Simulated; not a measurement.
InSe (P-6m2), computed twice by G0W0.

```
In Se
1.0
     4.04733    0.00000    0.00000
    -2.02366    3.50509    0.00000
     0.00000    0.00000   18.05206
In Se
4 4
Cartesian
  0.0000 0.0000 10.4231
  0.0000 0.0000 7.6289
  0.0000 2.3367 16.6550
  0.0000 2.3367 1.3971
  2.0237 1.1684 15.3984
  2.0237 1.1684 2.6537
  0.0000 2.3367 11.6800
  0.0000 2.3367 6.3721
```

The cell and positions are those that the Materials Project relaxed with its own functionals (PBE, PBE+U or r2SCAN), kept fixed.

The first (start LDA, 6×6×1 mesh, 496 empty bands, screening to 90 eV, PAW set soft_1 files; 1 × NVIDIA H100 80GB HBM3 (shared by 6 runs) with 3 threads of AMD EPYC 7R13 (Zen 3), shared host) gave, on its mesh: starting gap 0.50 eV, G0W0 gap 1.19 eV, RPA ε∞ (mean) 11.17, 21 s.

The second gave: starting gap 0.50 eV, G0W0 gap 1.41 eV, RPA ε∞ (mean) 9.02, 95 s.

Question: What was changed in the input? Choose among start, files, mesh, bands and cutoff, frequency model or another key.

Changed: mesh from 6×6×1 to 6×6×2 and frequency model from contour deformation to plasmon pole. The starting gap stayed, which rules out the functional and points to the GW step. Other changes could give like numbers; this is the one that was made.

Limits: not at the basis limit; no spin-orbit coupling; coarse k mesh.

[Paths, hosts, dates, memory and timing lines, banners, echoed tables and standing remarks are left out of the program output.]

[Logs are printed without paths, hosts, clocks, repeated set-up lines and the standing remarks that a program may print on its own settings, such as how far it seeks lower states.]

[Runs of the session that timed out or met a known fault of the program may be left out.]

[Cells called generated may have been cut or substituted from an entry of the Crystallography Open Database or the Materials Project.]

[Hosts, paths, dates, database ids (printed as entryN), source tags and the programs' standing remarks are cut or masked in the printed files.]
